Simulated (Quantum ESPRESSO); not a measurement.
# CaF2 (Fluorite): phonons by level of theory, part 4 of 5

How much do the vibrations of CaF2 (Fluorite) move from one level of theory to another?

Quantum ESPRESSO 7.5; DFT LDA, scalar-relativistic, plane waves, PseudoDojo norm-conserving pseudopotentials.

So far, mean static dielectric tensor (ions relaxed, fixed cell): step 6 (zone-centre analysis) 7.25; step 11 (PBE PseudoDojo norm-conserving, cell volume +10.7 %) 8.69.

**13. A frozen mode, PBE, PseudoDojo NC**

Level of this step: DFT PBE, scalar-relativistic, plane waves, PseudoDojo norm-conserving pseudopotentials (Quantum ESPRESSO).

The atoms are moved along one mode, by 0.015 Å at most in any Cartesian component, and the restoring forces give its frequency without the response code: a check of the response kernel of this functional.

The input, frozen.in:

```
 &control
    calculation='scf',
    prefix='x',
    outdir='./tmp',
    pseudo_dir='./pseudo',
    tprnfor=.true.,
 /
 &system
    ibrav=0,
    nat=3,
    ntyp=2,
    ecutwfc=84.0,
    occupations='fixed',
    nbnd=14,
 /
 &electrons
    conv_thr=1.0d-11,
    mixing_beta=0.7,
    electron_maxstep=100,
 /
ATOMIC_SPECIES
 Ca     40.0780  Ca.upf
 F      18.9984  F.upf
CELL_PARAMETERS angstrom
     0.000000000    2.751870766    2.751870766
     2.751870766    0.000000000    2.751870766
     2.751870766    2.751870766    0.000000000
ATOMIC_POSITIONS crystal
 Ca     0.002534792  -0.002542943   0.002633339
 F      0.247326238   0.252682372   0.247222925
 F      0.747326238   0.752682372   0.747222925
K_POINTS automatic
 6 6 6 0 0 0
```

Run with:

```sh
$ OMP_NUM_THREADS=1 mpirun -n 4 pw.x -nk 4 -in frozen.in > frozen.out
```

The program printed:

```text
[banners, grids, parts of the stress and lines that vanish by symmetry left out]
[banner, memory and clock lines left out]
Program PWSCF v.7.5

[...]
kinetic-energy cutoff     =      84.0000  Ry
     charge density cutoff     =     336.0000  Ry
     scf convergence threshold =      1.0E-11
[...]
Exchange-correlation= PBE
                           (   1   4   3   4   0   0   0)
[...]
2 Sym. Ops. (no inversion) found
[...]
number of k points=    68
[...]
c_bands:  1 eigenvalues not converged
[...]
c_bands:  1 eigenvalues not converged
[...]
c_bands:  1 eigenvalues not converged
[...]
End of self-consistent calculation
[...]
highest occupied, lowest unoccupied level (ev):     3.1799   10.3730
!    total energy              =    -176.57133634 Ry
[...]
convergence has been achieved in  13 iterations
[...]
atom    1 type  1   force =    -0.00007287   -0.00429240    0.00000000
     atom    2 type  2   force =     0.00003643    0.00214620    0.00000431
     atom    3 type  2   force =     0.00003643    0.00214620   -0.00000431
     Total force =     0.005258     Total SCF correction =     0.000000

     XML data file, charge density, pseudopotentials, collected wavefunctions
```

It took 26 s on 4 MPI ranks of Arm Neoverse V1, shared host.

This step gave:

| Item | Value |
| --- | --- |
| gap on the k-mesh | 7.193 eV |
| frequency from the forces | 229.5 cm⁻¹ |
| frequency from linear response | 229.4 cm⁻¹ |

The forces give 229.5 cm⁻¹ against 229.4 cm⁻¹ from linear response after the sum rule.

**14. The LO-TO splitting (0 0 1)**

The input, dynmat.in:

```
 &input
    fildyn='g.dyn',
    asr='simple',
    fileig='dynmat.eig',
    q(1)=0.0,
    q(2)=0.0,
    q(3)=1.0,
 /
```

Run with:

```sh
$ dynmat.x -in dynmat.in > dynmat.out
```

The program printed:

```text
[banners, grids, parts of the stress and lines that vanish by symmetry left out]
[banner, memory and clock lines left out]
Program DYNMAT v.7.5

     Reading Dynamical Matrix from file g.dyn
     ...Force constants read
     ...epsilon and Z* read

     Polarizability (A^3 units)
     multiply by 0.704680 for Clausius-Mossotti correction
         4.169917   -0.000000   -0.000000
        -0.000000    4.169917   -0.000000
        -0.000000   -0.000000    4.169917

     IR activities are in (D/A)^2/amu units

# mode   [cm-1]    [THz]      IR
    1     -0.00   -0.0000    0.0000
    2      0.00    0.0000    0.0000
[...]
8    306.52    9.1893    0.0000
    9    450.08   13.4932    6.6155

[end of the log left out, with the tail of the file of modes that dynmat.x writes under the same name]
```

It took 0.44 s on 1 thread.

This step gave:

* highest mode moved by the LO-TO term: 450.1 cm⁻¹

Zone-centre frequencies as printed; negative means imaginary. Modes:

```
mode  frequency (cm⁻¹)
   1                 0
   2                 0
   3                 0
   4             229.3
   5             229.3
   6             306.5
   7             306.5
   8             306.5
   9             450.1
```

The field moves one mode, from 229 to 450 cm⁻¹; the others stay.

**15. Relaxation, PBEsol, PseudoDojo NC**

The potential files change with the level, under the same file names as before.

This step: DFT PBEsol, scalar-relativistic, plane waves, PseudoDojo norm-conserving pseudopotentials (Quantum ESPRESSO 7.5).

The input, relax.in:

```
 &control
    calculation='vc-relax',
    prefix='x',
    outdir='./tmp',
    pseudo_dir='./pseudo',
    tprnfor=.true.,
    tstress=.true.,
    forc_conv_thr=2.0d-05,
    etot_conv_thr=1.0d-07,
    nstep=40,
 /
 &system
    ibrav=0,
    nat=3,
    ntyp=2,
    ecutwfc=101,
    occupations='fixed',
    nbnd=14,
 /
 &electrons
    conv_thr=1.0d-11,
    mixing_beta=0.7,
    electron_maxstep=100,
 /
 &ions
 /
 &cell
    press_conv_thr=0.2,
 /
ATOMIC_SPECIES
 Ca     40.0780  Ca.upf
 F      18.9984  F.upf
CELL_PARAMETERS angstrom
     0.000000000    2.660210951    2.660210951
     2.660210951    0.000000000    2.660210951
     2.660210951    2.660210951    0.000000000
ATOMIC_POSITIONS crystal
 Ca     0.000000000   0.000000000   0.000000000
 F      0.250000000   0.250000000   0.250000000
 F      0.750000000   0.750000000   0.750000000
K_POINTS automatic
 6 6 6 0 0 0
```

Run with:

```sh
$ OMP_NUM_THREADS=1 mpirun -n 4 pw.x -nk 4 -in relax.in > relax.out
```

The program printed:

```text
[banners, grids, parts of the stress and lines that vanish by symmetry left out]
[banner, memory and clock lines left out]
Program PWSCF v.7.5

[...]
kinetic-energy cutoff     =     101.0000  Ry
     charge density cutoff     =     404.0000  Ry
     scf convergence threshold =      1.0E-11
[...]
energy convergence thresh.=      1.0E-07
     force convergence thresh. =      2.0E-05
     press convergence thresh. =      2.0E-01
     Exchange-correlation= PBESOL
                           (   1   4  10   8   0   0   0)
[...]
48 Sym. Ops., with inversion, found
[...]
number of k points=    16
[...]
End of self-consistent calculation
[...]
highest occupied, lowest unoccupied level (ev):     4.0808   11.6945
!    total energy              =    -176.05077513 Ry
[...]
convergence has been achieved in  11 iterations
[...]
press convergence thresh. =      2.0E-01
     Exchange-correlation= PBESOL
                           (   1   4  10   8   0   0   0)
[...]
48 Sym. Ops., with inversion, found
[...]
number of k points=    16
[...]
c_bands:  1 eigenvalues not converged
     c_bands:  1 eigenvalues not converged
[...]
End of self-consistent calculation
[...]
highest occupied, lowest unoccupied level (ev):     3.5429   10.8395
!    total energy              =    -176.05306585 Ry
[...]
convergence has been achieved in  13 iterations
[...]
atom    1 type  1   force =     0.00000000    0.00000000    0.00000000
     atom    2 type  2   force =     0.00000000   -0.00000000   -0.00000000
     atom    3 type  2   force =    -0.00000000    0.00000000    0.00000000
     Total force =     0.000000     Total SCF correction =     0.000000
[...]
total   stress  (Ry/bohr**3)                   (kbar)     P=        0.03
[...]
XML data file, charge density, pseudopotentials, collected wavefunctions
```

It took 33 s on 4 MPI ranks; 2.2 min of CPU time.

Relaxation path:

```
step  energy less that of the first step (eV)  largest force (eV/Å)  pressure (GPa)  volume (Å³)
   1                                   0.0000                0.0000            5.14        37.65
   2                                  -0.0234                0.0000            2.44        38.65
   3                                  -0.0310                0.0000            0.20        39.59
   4                                  -0.0310                0.0000            0.01        39.68
   5                                  -0.0310                0.0000            0.00        39.68
   6                                  -0.0312                0.0000            0.00        39.68
```

```
conventional cell, symmetrised  before  after  change
                         a (Å)   5.320  5.414  +1.8 %
                         b (Å)   5.320  5.414  +1.8 %
                         c (Å)   5.320  5.414  +1.8 %
              volume (Å³/atom)   12.55  13.23  +5.4 %
```

Final coordinates:

```cif
data_structure
_symmetry_space_group_name_H-M 'P 1'
_symmetry_Int_Tables_number 1
_cell_length_a 3.8285
_cell_length_b 3.8285
_cell_length_c 3.8285
_cell_angle_alpha 60.000
_cell_angle_beta 60.000
_cell_angle_gamma 60.000
_cell_volume 39.68
loop_
_atom_site_label
_atom_site_type_symbol
_atom_site_fract_x
_atom_site_fract_y
_atom_site_fract_z
_atom_site_occupancy
Ca1 Ca 0.00000 0.00000 0.00000 1
F2 F 0.25000 0.25000 0.25000 1
F3 F 0.75000 0.75000 0.75000 1
```

Read from the output:

```yaml
volume_per_atom: 13.23 Å³
pressure: 0.003000 GPa
gap_on_the_k_mesh: 7.297 eV
```

The volume changes by +5.4 % from the cell with which this run began.

**16. Self-consistent run for the response, PBEsol, PseudoDojo NC**

The input, scf.in:

```
 &control
    calculation='scf',
    prefix='x',
    outdir='./tmp',
    pseudo_dir='./pseudo',
    tprnfor=.true.,
    tstress=.true.,
 /
 &system
    ibrav=0,
    nat=3,
    ntyp=2,
    ecutwfc=84.0,
    occupations='fixed',
    nbnd=14,
 /
 &electrons
    conv_thr=1.0d-12,
    mixing_beta=0.7,
    electron_maxstep=100,
 /
ATOMIC_SPECIES
 Ca     40.0780  Ca.upf
 F      18.9984  F.upf
CELL_PARAMETERS angstrom
     0.000000000    2.707159159    2.707159159
     2.707159159    0.000000000    2.707159159
     2.707159159    2.707159159    0.000000000
ATOMIC_POSITIONS crystal
 Ca     0.000000000   0.000000000   0.000000000
 F      0.250000000   0.250000000   0.250000000
 F      0.750000000   0.750000000   0.750000000
K_POINTS automatic
 6 6 6 0 0 0
```

Run with:

```sh
$ OMP_NUM_THREADS=1 mpirun -n 4 pw.x -nk 4 -in scf.in > scf.out
```

The program printed:

```text
[banners, grids, parts of the stress and lines that vanish by symmetry left out]
[banner, memory and clock lines left out]
Program PWSCF v.7.5

[...]
kinetic-energy cutoff     =      84.0000  Ry
     charge density cutoff     =     336.0000  Ry
     scf convergence threshold =      1.0E-12
[...]
Exchange-correlation= PBESOL
                           (   1   4  10   8   0   0   0)
[...]
48 Sym. Ops., with inversion, found
[...]
number of k points=    16
[...]
End of self-consistent calculation
[...]
highest occupied, lowest unoccupied level (ev):     3.5429   10.8395
!    total energy              =    -176.05301738 Ry
[...]
convergence has been achieved in  13 iterations
[...]
atom    1 type  1   force =     0.00000000    0.00000000   -0.00000000
     atom    2 type  2   force =     0.00000000    0.00000000    0.00000000
     atom    3 type  2   force =    -0.00000000    0.00000000    0.00000000
     Total force =     0.000000     Total SCF correction =     0.000000
[...]
total   stress  (Ry/bohr**3)                   (kbar)     P=        0.00
[...]
XML data file, charge density, pseudopotentials, collected wavefunctions
```

Run time: 7.1 s. Hardware: 4 MPI ranks.

Read from the output:

```yaml
pressure: 0 GPa
```

**17. Linear response at Γ, PBEsol, PseudoDojo NC**

It starts from a fresh copy of the ground state of step 16.

The input, ph.in:

```
phonons
 &inputph
    prefix='x',
    outdir='./tmp',
    fildyn='g.dyn',
    tr2_ph=1.0d-18,
    epsil=.true.,
 /
0.000000000000 0.000000000000 0.000000000000
```

Run with:

```sh
$ OMP_NUM_THREADS=1 mpirun -n 4 ph.x -nk 4 -in ph.in > ph.out
```

The program printed:

```text
[banners, grids, parts of the stress and lines that vanish by symmetry left out]
[banner, memory and clock lines left out]
Program PHONON v.7.5

[...]
Exchange-correlation= PBESOL
                           (   1   4  10   8   0   0   0)
[...]
kinetic-energy cut-off    =      84.0000  Ry
     charge density cut-off    =     336.0000  Ry
     convergence threshold     =      1.0E-18
[...]
Exchange-correlation= PBESOL
                           (   1   4  10   8   0   0   0)
[...]
q = (   0.0000000   0.0000000   0.0000000 )
     49 Sym.Ops. (with q -> -q+G )
     G cutoff =  445.4868  (  27725 G-vectors)     FFT grid: ( 45, 45, 45)
     number of k points=    16
[...]
Mode symmetry, O_h (m-3m)  point group:
[...]
Dielectric constant
[...]
End of electric fields calculation
          Dielectric constant in cartesian axis
          (       2.316809205      -0.000000000      -0.000000000 )
[...]
Effective charges Sum: Mean:        0.00084
[...]
Effective charges (d Force / dE) in cartesian axis with asr applied:
           atom    1  Ca    Mean Z*:        2.37529
[...]
atom    2  F     Mean Z*:       -1.18765
[...]
atom    3  F     Mean Z*:       -1.18765
[...]
q = (    0.000000000   0.000000000   0.000000000 )
[...]
freq (    1) =      -0.423518 [THz] =     -14.127039 [cm-1]
     freq (    2) =      -0.423518 [THz] =     -14.127039 [cm-1]
     freq (    3) =      -0.423518 [THz] =     -14.127039 [cm-1]
     freq (    4) =       7.488667 [THz] =     249.795036 [cm-1]
     freq (    5) =       7.488667 [THz] =     249.795036 [cm-1]
     freq (    6) =       7.488667 [THz] =     249.795036 [cm-1]
     freq (    7) =       9.585537 [THz] =     319.739108 [cm-1]
     freq (    8) =       9.585537 [THz] =     319.739108 [cm-1]
     freq (    9) =       9.585537 [THz] =     319.739108 [cm-1]
[...]
Mode symmetry, O_h (m-3m)  point group:
     freq (   1-   3) =        -14.1  [cm-1]   --> T_1u G_15  G_4- I
     freq (   4-   6) =        249.8  [cm-1]   --> T_1u G_15  G_4- I
     freq (   7-   9) =        319.7  [cm-1]   --> T_2g G_25' G_5+ R
```

It took 2.4 min on 4 MPI ranks.

This step gave:

```yaml
miss_of_the_charge_sum_rule: 8.30e-4 e
largest_acoustic_frequency_at_the_zone_centre_before_the_sum_rule: -14.13 cm⁻¹
highest_optical_zone_centre_mode_no_lo_to_term: 319.7 cm⁻¹
lowest_optical_zone_centre_mode: 249.8 cm⁻¹
mean_high_frequency_dielectric_constant: 2.317
largest_born_charge_in_size_third_of_the_trace: 2.376 e
```

Born charge (rows field, columns displacement), before the sum rule (e), principal values of the symmetric part by kind of site:

```
atom  atoms with these values    low  middle   high   mean
 Ca1                        1   2.38    2.38   2.38   2.38
  F2                        2  -1.19   -1.19  -1.19  -1.19
```

In full for F2:

```
-1.19  0.00  0.00
 0.00 -1.19  0.00
 0.00  0.00 -1.19
```

The acoustic modes at Γ come out as far as 14.1 cm⁻¹ from zero, where they should vanish, a sizeable error of basis and grid or of the response kernel of this functional; the Born charges miss their sum rule by 8.3e-4 e, which is good.

**18. Modes with the sum rule, PBEsol, PseudoDojo NC**

The input, dynmat.in:

```
 &input
    fildyn='g.dyn',
    asr='simple',
    fileig='dynmat.eig',
    lperm=.true.,
 /
```

Run with:

```sh
$ dynmat.x -in dynmat.in > dynmat.out
```

The program printed:

```text
[banners, grids, parts of the stress and lines that vanish by symmetry left out]
[banner, memory and clock lines left out]
Program DYNMAT v.7.5

     Reading Dynamical Matrix from file g.dyn
     ...Force constants read
     ...epsilon and Z* read
     A direction for q was not specified:TO-LO splitting will be absent

     Polarizability (A^3 units)
     multiply by 0.694958 for Clausius-Mossotti correction
         4.157999   -0.000000   -0.000000
        -0.000000    4.157999   -0.000000
[...]
IR activities are in (D/A)^2/amu units

# mode   [cm-1]    [THz]      IR
    1     -0.00   -0.0000    0.0000
    2      0.00    0.0000    0.0000
[...]
8    319.75    9.5859    0.0000
    9    319.75    9.5859    0.0000

Electronic dielectric permittivity tensor (relative, adimensional)
[...]
... with zone-center polar mode contributions
[...]
0.000000    8.048256   -0.000000
        -0.000000   -0.000000    8.048256

[end of the log left out, with the tail of the file of modes that dynmat.x writes under the same name]
```

It took 0.44 s on 1 thread.

This step gave:

- highest optical zone-centre mode (no LO-TO term): 319.8 cm⁻¹
- lowest optical zone-centre mode: 250.2 cm⁻¹
- mean static dielectric constant: 8.048

Unit eigenvectors of the mass-weighted matrix after the sum rule; no LO-TO term. The modes at Γ (shares of kinetic energy by element, %):

```
mode  frequency (cm⁻¹)  symmetry  Ca %  F %
   1               0.0  acoustic    51   49
   2               0.0  acoustic    51   49
   3               0.0  acoustic    51   49
   4             250.2       T1u    49   51
   5             250.2       T1u    49   51
   6             250.2       T1u    49   51
   7             319.8       T2g     0  100
   8             319.8       T2g     0  100
   9             319.8       T2g     0  100
```

With PBEsol and PseudoDojo NC the highest optical mode lies at 320 cm⁻¹, -5.8 % from the first level, in a cell 5.4 % larger.

**19. Check by a frozen phonon, PBEsol, PseudoDojo NC**

The atoms are moved along one mode, by 0.015 Å at most in any Cartesian component, and the restoring forces give its frequency without the response code: a check of the response kernel of this functional.

The input, frozen.in:

```
 &control
    calculation='scf',
    prefix='x',
    outdir='./tmp',
    pseudo_dir='./pseudo',
    tprnfor=.true.,
 /
 &system
    ibrav=0,
    nat=3,
    ntyp=2,
    ecutwfc=84.0,
    occupations='fixed',
    nbnd=14,
 /
 &electrons
    conv_thr=1.0d-11,
    mixing_beta=0.7,
    electron_maxstep=100,
 /
ATOMIC_SPECIES
 Ca     40.0780  Ca.upf
 F      18.9984  F.upf
CELL_PARAMETERS angstrom
     0.000000000    2.707159159    2.707159159
     2.707159159    0.000000000    2.707159159
     2.707159159    2.707159159    0.000000000
ATOMIC_POSITIONS crystal
 Ca     0.000000000   0.000000000   0.000000000
 F      0.251079252   0.248920748   0.254461612
 F      0.748920748   0.751079252   0.745538388
K_POINTS automatic
 6 6 6 0 0 0
```

Run with:

```sh
$ OMP_NUM_THREADS=1 mpirun -n 4 pw.x -nk 4 -in frozen.in > frozen.out
```

The program printed:

```text
[banners, grids, parts of the stress and lines that vanish by symmetry left out]
[banner, memory and clock lines left out]
Program PWSCF v.7.5

[...]
kinetic-energy cutoff     =      84.0000  Ry
     charge density cutoff     =     336.0000  Ry
     scf convergence threshold =      1.0E-11
[...]
Exchange-correlation= PBESOL
                           (   1   4  10   8   0   0   0)
[...]
2 Sym. Ops., with inversion, found
[...]
number of k points=   112
[...]
c_bands:  1 eigenvalues not converged
     c_bands:  1 eigenvalues not converged
[...]
c_bands:  1 eigenvalues not converged
[...]
End of self-consistent calculation
[...]
highest occupied, lowest unoccupied level (ev):     3.5445   10.8377
!    total energy              =    -176.05285518 Ry
[...]
convergence has been achieved in  11 iterations
[...]
atom    1 type  1   force =     0.00000000    0.00000000    0.00000000
     atom    2 type  2   force =    -0.00254408   -0.00417105    0.00007308
     atom    3 type  2   force =     0.00254408    0.00417105   -0.00007308
     Total force =     0.006910     Total SCF correction =     0.000000

     XML data file, charge density, pseudopotentials, collected wavefunctions
```

Wall time 35 s (4 MPI ranks).

Numbers from this step:

- gap on the k-mesh: 7.293 eV
- frequency from the forces: 319.9 cm⁻¹
- frequency from linear response: 319.8 cm⁻¹

The forces give 319.9 cm⁻¹ against 319.8 cm⁻¹ from linear response after the sum rule.

(Continued in part 5 of 5.)

[Host names and launcher messages were left out of these logs when they were recorded.]

[Logs are printed without paths, hosts, clocks, repeated set-up lines and the standing remarks that a program may print on its own settings, such as how far it seeks lower states.]

[Hosts, paths, dates, database ids (printed as entryN), source tags and the programs' standing remarks are cut or masked in the printed files.]
